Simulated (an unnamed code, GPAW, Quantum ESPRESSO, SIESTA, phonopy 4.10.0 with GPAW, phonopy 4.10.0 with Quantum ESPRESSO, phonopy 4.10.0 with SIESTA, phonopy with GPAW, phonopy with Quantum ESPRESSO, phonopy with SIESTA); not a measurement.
# Br (Pm-3m): zone-centre modes from displaced atoms

Is this structure of Br (Pm-3m) stable at the zone centre, and do the programs agree?

Program: Quantum ESPRESSO 7.5. Level of theory: DFT LDA, scalar-relativistic, plane waves, JTH PAW pseudopotentials (first level). Results are calculated unless marked as measured.

This is a report of a sequence of runs, with most program output left out.

## (1) Starting point

Symmetry: Pm-3m, No. 221, cubic system. Conventional cell: a = 4.598 Å, b = 4.598 Å, c = 4.598 Å, α = 90.00°, β = 90.00°, γ = 90.00°. Nearest to Br lie 8 Br at 3.25 Å.

## (2) A probe with smearing

A cheap run with smearing and empty bands tells whether the crystal has a gap and keeps its moments, which sets the smearing width and the k meshes later on.

This step: DFT LDA, scalar-relativistic, plane waves, PAW; PAW set soft_1 (unnamed code).

input.yaml reads:

```yaml
crystal:
  lattice:
    - [4.59764038, 0.0, 0.0]
    - [0.0, 4.59764038, 0.0]
    - [0.0, 0.0, 4.59764038]
  atoms:
    - { symbol: Br, position: [0.5, 0.0, 0.0], spin: 1.0 }
    - { symbol: Br, position: [0.0, 0.5, 0.0], spin: 1.0 }
    - { symbol: Br, position: [0.0, 0.0, 0.5], spin: 1.0 }
kpoints:
  mp_grid: { grid: [4, 4, 4] }
hamiltonian:
  xc: lda
  pseudopotentials: { kind: paw, paw: { folder: soft_1 }, xc_functional: pbe }
scf:
  occupations: { method: gaussian, width: 0.1 }
output:
  forces: true
  stress: true
  eigenvalues: true
  populations: true
magnetization:
  spin_polarized: true
```

The run is started by

```bash
$ dft run input.yaml --threads 2 --pin off --max-ram 5120MiB --backend cpu --events-out ev --progress --plain --runs-dir out
```

Elapsed: 1.6 s, on 2 threads of Arm Neoverse V2, shared host; peak memory 0.27 GiB; 2.9 s of CPU time.

Numbers from this step:

- pressure: -4.049 GPa
- volume per atom: 32.40 Å³
- gap on the k-mesh: 0 eV

No gap opens on this mesh, so smearing is kept; the start stands at -4.0 GPa.

## (3) Relaxing the cell, Quantum ESPRESSO LDA

A level has its own equilibrium cell, which is sought here; levels that aren't relaxed below take the first one's cell. Plane waves with JTH PAW potentials: the basis doesn't move with the atoms and converges with the cutoff.

This step: DFT LDA, scalar-relativistic, plane waves, JTH PAW pseudopotentials (Quantum ESPRESSO 7.5).

relax.py reads:

```python
import os
import numpy as np
from ase.io import read, write
from ase.calculators.espresso import Espresso, EspressoProfile
from ase.constraints import FixSymmetry
from ase.optimize import BFGS
from ase.filters import FrechetCellFilter

def calculator(label):
    return Espresso(profile=EspressoProfile(command='mpirun -n 2 pw.x -nk 2', pseudo_dir=os.path.abspath('pseudo')), directory=label,
                    pseudopotentials={'Br': 'Br.upf'}, kpts=(10, 10, 10),
                    input_data=dict(ecutwfc=54.0, ecutrho=270.0, occupations='smearing', smearing='fd', degauss=0.00735, conv_thr=1e-10,
                                    mixing_beta=0.7, electron_maxstep=200, tprnfor=True, tstress=True))

atoms = read('POSCAR')
atoms.set_constraint(FixSymmetry(atoms, symprec=1e-3))
atoms.calc = calculator('relax')
opt = BFGS(FrechetCellFilter(atoms), trajectory='relax.traj')
if not opt.run(fmax=0.002, steps=80):
    raise RuntimeError('relaxation not converged')
print('cell', atoms.cell.cellpar().round(4), 'volume per atom', round(atoms.get_volume() / len(atoms), 4))
```

POSCAR reads:

```
Br
 1.0000000000000000
     4.5976403799999996    0.0000000000000000    0.0000000000000000
     0.0000000000000000    4.5976403799999996    0.0000000000000000
     0.0000000000000000    0.0000000000000000    4.5976403799999996
 Br 
   3
Direct
  0.5000000000000000  0.0000000000000000  0.0000000000000000
  0.0000000000000000  0.5000000000000000  0.0000000000000000
  0.0000000000000000  0.0000000000000000  0.5000000000000000
```

The run is started by

```bash
$ python relax.py
```

Step by step:

| step | energy less that of the first step (eV) | volume (Å³) |
| --- | --- | --- |
| 1 | 0.0000 | 97.19 |
| 2 | -0.0261 | 96.09 |
| 3 | -0.1719 | 79.44 |
| 4 | -0.1961 | 84.46 |
| 5 | -0.1975 | 83.52 |
| 6 | -0.1975 | 83.45 |

| conventional cell, symmetrised | before | after | change |
| --- | --- | --- | --- |
| a (Å) | 4.598 | 4.370 | -5.0 % |
| b (Å) | 4.598 | 4.370 | -5.0 % |
| c (Å) | 4.598 | 4.370 | -5.0 % |
| volume (Å³/atom) | 32.40 | 27.82 | -14.1 % |

Final coordinates:

```xyz
3
Lattice="4.3699 0.0000 0.0000 0.0000 4.3699 0.0000 0.0000 0.0000 4.3699" Properties=species:S:1:pos:R:3 pbc="T T T"
Br    2.1849    0.0000    0.0000
Br    0.0000    2.1849    0.0000
Br    0.0000    0.0000    2.1849
```

Numbers from this step:

| Property | Result |
| --- | --- |
| volume per atom | 27.82 Å³ |

The cutoff is raised for this step, since the stress converges more slowly than the forces and a low one would shrink the cell.

## (4) Forces on displaced atoms, Quantum ESPRESSO LDA (own cell)

At the zone centre all cells move alike, so single atoms of the unit cell are moved, by 0.02 Å along the few directions that symmetry leaves unlike.

forces.py reads:

```python
import os
import numpy as np
from ase.io import read, write
from ase.calculators.espresso import Espresso, EspressoProfile
from glob import glob

def calculator(label):
    return Espresso(profile=EspressoProfile(command='mpirun -n 2 pw.x -nk 2', pseudo_dir=os.path.abspath('pseudo')), directory=label,
                    pseudopotentials={'Br': 'Br.upf'}, kpts=(10, 10, 10),
                    input_data=dict(ecutwfc=40.0, ecutrho=200.0, occupations='smearing', smearing='fd', degauss=0.00735, conv_thr=1e-10,
                                    mixing_beta=0.7, electron_maxstep=200, tprnfor=True, tstress=False))

forces = []
for name in sorted(glob('POSCAR-*')):
    atoms = read(name, format='vasp')
    atoms.calc = calculator(name.replace('POSCAR', 'disp'))
    forces.append(atoms.get_forces())
    print(name, 'energy', round(atoms.get_potential_energy(), 6), 'eV  largest force', round(float(abs(forces[-1]).max()), 5), 'eV/A', flush=True)
np.save('forces.npy', np.array(forces))
```

POSCAR reads:

```
Br
 1.0000000000000000
     4.3698686000000011    0.0000000000000000    0.0000000000000000
     0.0000000000000000    4.3698686000000011    0.0000000000000000
     0.0000000000000000    0.0000000000000000    4.3698686000000011
 Br 
   3
Direct
  0.5000000000000000  0.0000000000000000  0.0000000000000000
  0.0000000000000000  0.5000000000000000  0.0000000000000000
  0.0000000000000000  0.0000000000000000  0.5000000000000000
```

displace.py reads:

```python
import phonopy
from phonopy.interface.calculator import read_crystal_structure, write_supercells_with_displacements

cell, info = read_crystal_structure('POSCAR', interface_mode='vasp')
ph = phonopy.Phonopy(cell, supercell_matrix=[1, 1, 1], primitive_matrix='P')
ph.generate_displacements(distance=0.02)
write_supercells_with_displacements('vasp', ph.supercell, ph.supercells_with_displacements)
ph.save('phonopy_disp.yaml')
print(len(ph.supercells_with_displacements), 'displaced supercells of', len(ph.supercell), 'atoms')
```

The run is started by

```bash
$ python displace.py
$ python forces.py
```

Hardware: 2 MPI ranks.

The largest force component is 0.057 eV/Å. The forces are taken at 40 Ry, well under the cutoff of the relaxation, so they carry a larger basis error.

## (5) Force constants by phonopy, Quantum ESPRESSO LDA (own cell)

Forces over shifts give the constants, symmetry fills in the rest, and the drift of the forces is removed so that the acoustic modes vanish at Γ.

phonons.py reads:

```python
import numpy as np
import phonopy

ph = phonopy.load('phonopy_disp.yaml', produce_fc=False, is_nac=False)
f = np.load('forces.npy')
ph.forces = f - f.mean(axis=1, keepdims=True)
ph.produce_force_constants()
ph.symmetrize_force_constants()
ph.run_qpoints([[0, 0, 0]])
print('THz', np.round(ph.qpoints.frequencies[0], 3))
ph.set_irreps([0, 0, 0], degeneracy_tolerance=0.05)
ph.show_irreps()
```

The run is started by

```bash
$ python phonons.py
```

Worked out from the results:

```yaml
highest_optical_zone_centre_mode_no_lo_to_term: 143.6 cm⁻¹
lowest_optical_zone_centre_mode: 72.28 cm⁻¹
```

No LO-TO term; unit eigenvectors of the mass-weighted matrix. Modes at Γ:

| mode | frequency (cm⁻¹) | symmetry |
| --- | --- | --- |
| 1 | 0.0 | T1u |
| 2 | 0.0 | T1u |
| 3 | 0.0 | T1u |
| 4 | 72.3 | T2u |
| 5 | 72.3 | T2u |
| 6 | 72.3 | T2u |
| 7 | 143.6 | T1u |
| 8 | 143.6 | T1u |
| 9 | 143.6 | T1u |

Displacements in mode 4 (72.3 cm⁻¹), the largest set to 1:
```
Br1  0.00 -0.01 -0.49
Br2  1.00  0.00  0.49
Br3 -1.00  0.01  0.00
```

Displacements in mode 7 (143.6 cm⁻¹), the largest set to 1:
```
Br1  0.00  0.00 -0.50
Br2  0.00  0.00 -0.50
Br3  0.00  0.00  1.00
```

The lowest optical mode at Γ lies at 72 cm⁻¹.

## (6) The level's own cell, GPAW LDA

A level has its own equilibrium cell, which is sought here; levels that aren't relaxed below take the first one's cell. Plane waves don't move with the atoms and converge with the cutoff; the PAW setups add fixed atomic parts.

This step: DFT LDA, scalar-relativistic, plane waves, GPAW PAW setups (GPAW 26.7.0).

relax.py reads:

```python
import os
import numpy as np
from ase.io import read, write
from gpaw import GPAW, PW, FermiDirac
from ase.constraints import FixSymmetry
from ase.optimize import BFGS
from ase.filters import FrechetCellFilter

def calculator(label):
    return GPAW(mode=PW(650), xc='LDA', kpts={'size': (10, 10, 10), 'gamma': True}, occupations=FermiDirac(0.1),
                convergence={'forces': 1e-4, 'density': 1e-7}, maxiter=200, txt=label + '.txt')

atoms = read('POSCAR')
atoms.set_constraint(FixSymmetry(atoms, symprec=1e-3))
atoms.calc = calculator('relax')
opt = BFGS(FrechetCellFilter(atoms), trajectory='relax.traj')
if not opt.run(fmax=0.002, steps=80):
    raise RuntimeError('relaxation not converged')
print('cell', atoms.cell.cellpar().round(4), 'volume per atom', round(atoms.get_volume() / len(atoms), 4))
```

POSCAR is that of step 4.

The run is started by

```bash
$ mpirun -n 2 gpaw python relax.py
```

Step by step:

| step | energy less that of the first step (eV) | volume (Å³) |
| --- | --- | --- |
| 1 | 0.0000 | 83.45 |
| 2 | 0.0000 | 83.48 |
| 3 | -0.0002 | 83.83 |

| conventional cell, symmetrised | before | after | change |
| --- | --- | --- | --- |
| a (Å) | 4.370 | 4.377 | +0.2 % |
| b (Å) | 4.370 | 4.377 | +0.2 % |
| c (Å) | 4.370 | 4.377 | +0.2 % |
| volume (Å³/atom) | 27.82 | 27.94 | +0.5 % |

Final coordinates:

```
CELL_PARAMETERS angstrom
4.37661 0.00000 0.00000
0.00000 4.37661 0.00000
0.00000 0.00000 4.37661
ATOMIC_POSITIONS crystal
Br 0.50000 0.00000 0.00000
Br 0.00000 0.50000 0.00000
Br 0.00000 0.00000 0.50000
```

Worked out from the results:

* volume per atom: 27.94 Å³

Its volume is 0.5 % above that of the first level. The cutoff is raised for this step, since the stress converges more slowly than the forces and a low one would shrink the cell.

## (7) Forces on displaced atoms, GPAW LDA (own cell)

forces.py reads:

```python
import os
import numpy as np
from ase.io import read, write
from gpaw import GPAW, PW, FermiDirac
from glob import glob
from ase.parallel import parprint, world

def calculator(label):
    return GPAW(mode=PW(600), xc='LDA', kpts={'size': (10, 10, 10), 'gamma': True}, occupations=FermiDirac(0.1),
                convergence={'forces': 1e-4, 'density': 1e-7}, maxiter=200, txt=label + '.txt')

forces = []
for name in sorted(glob('POSCAR-*')):
    atoms = read(name, format='vasp')
    atoms.calc = calculator(name.replace('POSCAR', 'disp'))
    forces.append(atoms.get_forces())
    parprint(name, 'energy', round(atoms.get_potential_energy(), 6), 'eV  largest force', round(float(abs(forces[-1]).max()), 5), 'eV/A', flush=True)
if world.rank == 0:
    np.save('forces.npy', np.array(forces))
```

POSCAR reads:

```
Br
 1.0000000000000000
     4.3766111000000016    0.0000000000000000    0.0000000000000000
     0.0000000000000000    4.3766111000000016    0.0000000000000000
     0.0000000000000000    0.0000000000000000    4.3766111000000016
 Br 
   3
Direct
  0.5000000000000000  0.0000000000000000  0.0000000000000000
  0.0000000000000000  0.5000000000000000  0.0000000000000000
  0.0000000000000000  0.0000000000000000  0.5000000000000000
```

displace.py is that of step 4.

The run is started by

```bash
$ python displace.py
$ mpirun -n 2 gpaw python forces.py
```

Numbers from this step:

```yaml
net_force_left_over_by_displaced_cell: 0 eV/Å
```

The largest force component is 0.057 eV/Å.

## (8) Force constants by phonopy, GPAW LDA (own cell)

phonons.py is that of step 5.

The run is started by

```bash
$ python phonons.py
```

Worked out from the results:

```yaml
highest_optical_zone_centre_mode_no_lo_to_term: 143.7 cm⁻¹
lowest_optical_zone_centre_mode: 72.04 cm⁻¹
```

No LO-TO term; unit eigenvectors of the mass-weighted matrix. Modes at Γ:

| mode | frequency (cm⁻¹) | symmetry |
| --- | --- | --- |
| 1 | 0.0 | T1u |
| 2 | 0.0 | T1u |
| 3 | 0.0 | T1u |
| 4 | 72.0 | T2u |
| 5 | 72.0 | T2u |
| 6 | 72.0 | T2u |
| 7 | 143.7 | T1u |
| 8 | 143.7 | T1u |
| 9 | 143.7 | T1u |

The highest optical mode goes from 143.6 cm⁻¹ in the first level to 143.7 cm⁻¹, in a cell 0.5 % larger.

## (9) The two compared: Quantum ESPRESSO LDA JTH PAW 40 (own cell) and GPAW LDA 600 (own cell)

Modes are matched by rank at each shared wavevector, so modes of unlike symmetry can be paired where their order differs.

Worked out from the results:

```
root-mean-square difference : 0.17 cm⁻¹
largest difference          : 0.24 cm⁻¹
```

Mode numbers are those of the first run; the acoustic modes at Γ are left out. Frequencies side by side, by row:

| q (reciprocal lattice) | mode | Quantum ESPRESSO LDA JTH PAW 40 (own cell) (cm⁻¹) | GPAW LDA 600 (own cell) (cm⁻¹) |
| --- | --- | --- | --- |
| 0 0 0 | 4 | 72.28 | 72.04 |
| 0 0 0 | 5 | 72.28 | 72.04 |
| 0 0 0 | 6 | 72.28 | 72.04 |
| 0 0 0 | 7 | 143.6 | 143.7 |
| 0 0 0 | 8 | 143.6 | 143.7 |
| 0 0 0 | 9 | 143.6 | 143.7 |

The largest difference on the solved modes is 0.24 cm⁻¹, 0.17 % of the first level's highest frequency.

## (10) Relaxing the cell, SIESTA LDA DZP

A level has its own equilibrium cell, which is sought here; levels that aren't relaxed below take the first one's cell. Strictly confined atomic orbitals (DZP) keep the basis small; forces then carry an error of the basis and a ripple from the real-space grid.

This step: DFT LDA, numerical atomic orbitals (DZP), PseudoDojo norm-conserving pseudopotentials converted to PSML (SIESTA 5.4.2).

relax.py reads:

```python
import os
import numpy as np
from ase.io import read, write
from ase.units import Rydberg
from ase.calculators.siesta import Siesta
from ase.calculators.siesta.parameters import Species
from ase.constraints import FixSymmetry
from ase.optimize import BFGS
from ase.filters import FrechetCellFilter

def calculator(label):
    return Siesta(label='siesta', directory=label, command='mpirun -n 2 siesta < PREFIX.fdf > PREFIX.out', xc='PW92', basis_set='DZP',
                  energy_shift=0.01 * Rydberg, mesh_cutoff=800 * Rydberg, spin='non-polarized', pseudo_path=os.path.abspath('pseudo'), symlink_pseudos=True,
                  species=[Species(symbol=e, basis_set='DZP', pseudopotential=e + '.psml') for e in ['Br']],
                  fdf_arguments={'kgrid.MonkhorstPack': ['10 0 0 0.0', '0 10 0 0.0', '0 0 10 0.0'], 'SCF.DM.Tolerance': 1e-6, 'MaxSCFIterations': 200, 'SCF.MustConverge': True,
                                 'ElectronicTemperature': '0.1 eV', 'SCF.Mixer.Weight': 0.2, 'SCF.Mixer.History': 8, 'Diag.ParallelOverK': True,
                                 'Grid.CellSampling': ['0.5 0.5 0.0', '0.5 0.0 0.5', '0.0 0.5 0.5']})

atoms = read('POSCAR')
atoms.set_constraint(FixSymmetry(atoms, symprec=1e-3))
atoms.calc = calculator('relax')
opt = BFGS(FrechetCellFilter(atoms), trajectory='relax.traj')
if not opt.run(fmax=0.002, steps=80):
    raise RuntimeError('relaxation not converged')
print('cell', atoms.cell.cellpar().round(4), 'volume per atom', round(atoms.get_volume() / len(atoms), 4))
```

POSCAR reads:

```
Br
 1.0000000000000000
     4.3698686000000011    0.0000000000000000    0.0000000000000000
     0.0000000000000000    4.3698686000000011    0.0000000000000000
     0.0000000000000000    0.0000000000000000    4.3698686000000011
 Br 
   3
Direct
  0.5000000000000000  0.0000000000000000  0.0000000000000000
  0.0000000000000000  0.5000000000000000  0.0000000000000000
  0.0000000000000000  0.0000000000000000  0.5000000000000000
```

The run is started by

```bash
$ python relax.py
```

The steps of the relaxation:

| step | energy less that of the first step (eV) | volume (Å³) |
| --- | --- | --- |
| 1 | 0.0000 | 83.45 |
| 2 | -0.0136 | 82.76 |
| 3 | -0.0587 | 77.72 |
| 4 | -0.0591 | 78.18 |
| 5 | -0.0591 | 78.14 |

| conventional cell, symmetrised | before | after | change |
| --- | --- | --- | --- |
| a (Å) | 4.370 | 4.275 | -2.2 % |
| b (Å) | 4.370 | 4.275 | -2.2 % |
| c (Å) | 4.370 | 4.275 | -2.2 % |
| volume (Å³/atom) | 27.82 | 26.05 | -6.4 % |

The relaxed structure:

```xyz
3
Lattice="4.2753 0.0000 0.0000 0.0000 4.2753 0.0000 0.0000 0.0000 4.2753" Properties=species:S:1:pos:R:3 pbc="T T T"
Br    2.1376    0.0000    0.0000
Br    0.0000    2.1376    0.0000
Br    0.0000    0.0000    2.1376
```

Worked out from the results:

```
volume per atom : 26.05 Å³
```

Its volume is 6.4 % below that of the first level, more than one functional should allow: the basis or the potentials of one of the two are at fault.

## (11) Forces on displaced atoms, SIESTA LDA DZP (own cell)

forces.py reads:

```python
import os
import numpy as np
from ase.io import read, write
from ase.units import Rydberg
from ase.calculators.siesta import Siesta
from ase.calculators.siesta.parameters import Species
from glob import glob

def calculator(label):
    return Siesta(label='siesta', directory=label, command='mpirun -n 2 siesta < PREFIX.fdf > PREFIX.out', xc='PW92', basis_set='DZP',
                  energy_shift=0.01 * Rydberg, mesh_cutoff=800 * Rydberg, spin='non-polarized', pseudo_path=os.path.abspath('pseudo'), symlink_pseudos=True,
                  species=[Species(symbol=e, basis_set='DZP', pseudopotential=e + '.psml') for e in ['Br']],
                  fdf_arguments={'kgrid.MonkhorstPack': ['10 0 0 0.0', '0 10 0 0.0', '0 0 10 0.0'], 'SCF.DM.Tolerance': 1e-6, 'MaxSCFIterations': 200, 'SCF.MustConverge': True,
                                 'ElectronicTemperature': '0.1 eV', 'SCF.Mixer.Weight': 0.2, 'SCF.Mixer.History': 8, 'Diag.ParallelOverK': True,
                                 'Grid.CellSampling': ['0.5 0.5 0.0', '0.5 0.0 0.5', '0.0 0.5 0.5']})

forces = []
for name in sorted(glob('POSCAR-*')):
    atoms = read(name, format='vasp')
    atoms.calc = calculator(name.replace('POSCAR', 'disp'))
    forces.append(atoms.get_forces())
    print(name, 'energy', round(atoms.get_potential_energy(), 6), 'eV  largest force', round(float(abs(forces[-1]).max()), 5), 'eV/A', flush=True)
np.save('forces.npy', np.array(forces))
```

POSCAR reads:

```
Br
 1.0000000000000000
     4.2752854999999981    0.0000000000000000    0.0000000000000000
     0.0000000000000000    4.2752854999999981    0.0000000000000000
     0.0000000000000000    0.0000000000000000    4.2752854999999981
 Br 
   3
Direct
  0.5000000000000000  0.0000000000000000  0.0000000000000000
  0.0000000000000000  0.5000000000000000  0.0000000000000000
  0.0000000000000000  0.0000000000000000  0.5000000000000000
```

displace.py is that of step 7.

The run is started by

```bash
$ python displace.py
$ python forces.py
```

Numbers from this step:

- net force left over, by displaced cell: 4.00e-5 eV/Å

The largest force component is 0.089 eV/Å.

## (12) Force constants by phonopy, SIESTA LDA DZP (own cell)

phonons.py is that of step 8.

The run is started by

```bash
$ python phonons.py
```

Numbers from this step:

```
highest optical zone-centre mode (no LO-TO term) : 178.8 cm⁻¹
lowest optical zone-centre mode                  : 95.52 cm⁻¹
```

No LO-TO term; unit eigenvectors of the mass-weighted matrix. Modes at Γ:

| mode | frequency (cm⁻¹) | symmetry |
| --- | --- | --- |
| 1 | 0.0 | T1u |
| 2 | 0.0 | T1u |
| 3 | 0.0 | T1u |
| 4 | 95.5 | T2u |
| 5 | 95.5 | T2u |
| 6 | 95.5 | T2u |
| 7 | 178.8 | T1u |
| 8 | 178.8 | T1u |
| 9 | 178.8 | T1u |

The highest optical mode goes from 144 cm⁻¹ in the first level to 179 cm⁻¹, in a cell 6.4 % smaller, which alone would push it that way.

## (13) The two compared: Quantum ESPRESSO LDA JTH PAW 40 (own cell) and SIESTA LDA DZP (own cell)

Numbers from this step:

| Quantity | Value |
| --- | --- |
| root-mean-square difference | 29.85 cm⁻¹ |
| largest difference | 35.24 cm⁻¹ |

Optical modes, paired by symmetry label. Frequencies side by side, by row:

| q (reciprocal lattice) | mode | Quantum ESPRESSO LDA JTH PAW 40 (own cell) (cm⁻¹) | SIESTA LDA DZP (own cell) (cm⁻¹) |
| --- | --- | --- | --- |
| 0 0 0 | 4 | 72.28 | 95.52 |
| 0 0 0 | 5 | 72.28 | 95.52 |
| 0 0 0 | 6 | 72.28 | 95.52 |
| 0 0 0 | 7 | 143.6 | 178.8 |
| 0 0 0 | 8 | 143.6 | 178.8 |
| 0 0 0 | 9 | 143.6 | 178.8 |

The largest difference on the solved modes is 35.2 cm⁻¹, 25 % of the first level's highest frequency, on a mode that goes from 144 to 179 cm⁻¹. With one functional a miss of this size is no scatter between programs: it points to the atomic-orbital basis or the pseudopotentials of the second run.

[end of part 1 of 2]

[Host names and launcher messages were left out of these logs when they were recorded.]

[Logs are printed without paths, hosts, clocks, repeated set-up lines and the standing remarks that a program may print on its own settings, such as how far it seeks lower states.]

[Hosts, paths, dates, database ids (printed as entryN), source tags and the programs' standing remarks are cut or masked in the printed files.]
